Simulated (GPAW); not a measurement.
# Calculated records

**How the form of the self-energy moves the gap of GeAs (P-1)**

The cell holds 12 atoms: 6 Ge and 6 As. Its edges and angles: a = 3.788 Å, b = 8.468 Å, c = 9.823 Å, α = 75.1°, β = 90.0°, γ = 77.1°.

```
Ge As
1.0
     3.78765    0.00000    0.00000
     1.88800    8.25533    0.00000
     0.00440    2.58536    9.47672
Ge As
6 6
Direct
  0.26012 0.47968 0.20910
  0.73988 0.52032 0.79090
  0.36822 0.26157 0.08083
  0.63178 0.73843 0.91917
  0.93181 0.13502 0.40941
  0.06819 0.86498 0.59059
  0.66232 0.67574 0.17752
  0.33768 0.32426 0.82248
  0.96077 0.07493 0.17438
  0.03923 0.92507 0.82562
  0.34634 0.30657 0.45300
  0.65366 0.69343 0.54700
```

```yaml
method: DFT, LDA, plane waves, PAW (and 3 further levels or steps)
program: GPAW 26.7.0
settings_of_one_run: cutoff 450 eV, GPAW PAW setups 1.2.1 data release, 4×2×2 k-mesh, nbands 682
cost: 6 runs, 48 min in all on 4 MPI ranks of Arm Neoverse V1, shared host (the runs of this entry)
notes: The cell and positions are those that the Materials Project relaxed with its own functionals (PBE, PBE+U or r2SCAN), kept fixed. Limits: no spin-orbit coupling. Bands and cutoff are finite, so the gap is not at the basis limit. The miss can reach some tenths of an eV and take either sign; the mesh is an error of its own. The 4×2×2 mesh is coarse for this cell, which bears on the long-range parts of exchange and screening.
g0w0_godby_needs_plasmon_pole: 0.979 eV
one_shot_hse06: 1.046 eV
g0w0_extrapolated_in_the_cutoff: 1.099 eV
one_shot_pbe0: 1.656 eV
g0w0_full_frequency_hilbert_transform: 0.976 eV
known_limits: not at the basis limit; no spin-orbit coupling; coarse k mesh
```

One-shot HSE06: +0.067 eV against G0W0, Godby-Needs plasmon pole. G0W0, extrapolated in the cutoff: +0.120 eV against G0W0, Godby-Needs plasmon pole, at other bands or cutoff, so not like for like.

[Paths, hosts, dates, memory and timing lines, banners, echoed tables and standing remarks are left out of the program output.]

[Logs are printed without paths, hosts, clocks, repeated set-up lines and the standing remarks that a program may print on its own settings, such as how far it seeks lower states.]

[Runs of the session that timed out or met a known fault of the program may be left out.]

[Hosts, paths, dates, database ids (printed as entryN), source tags and the programs' standing remarks are cut or masked in the printed files.]
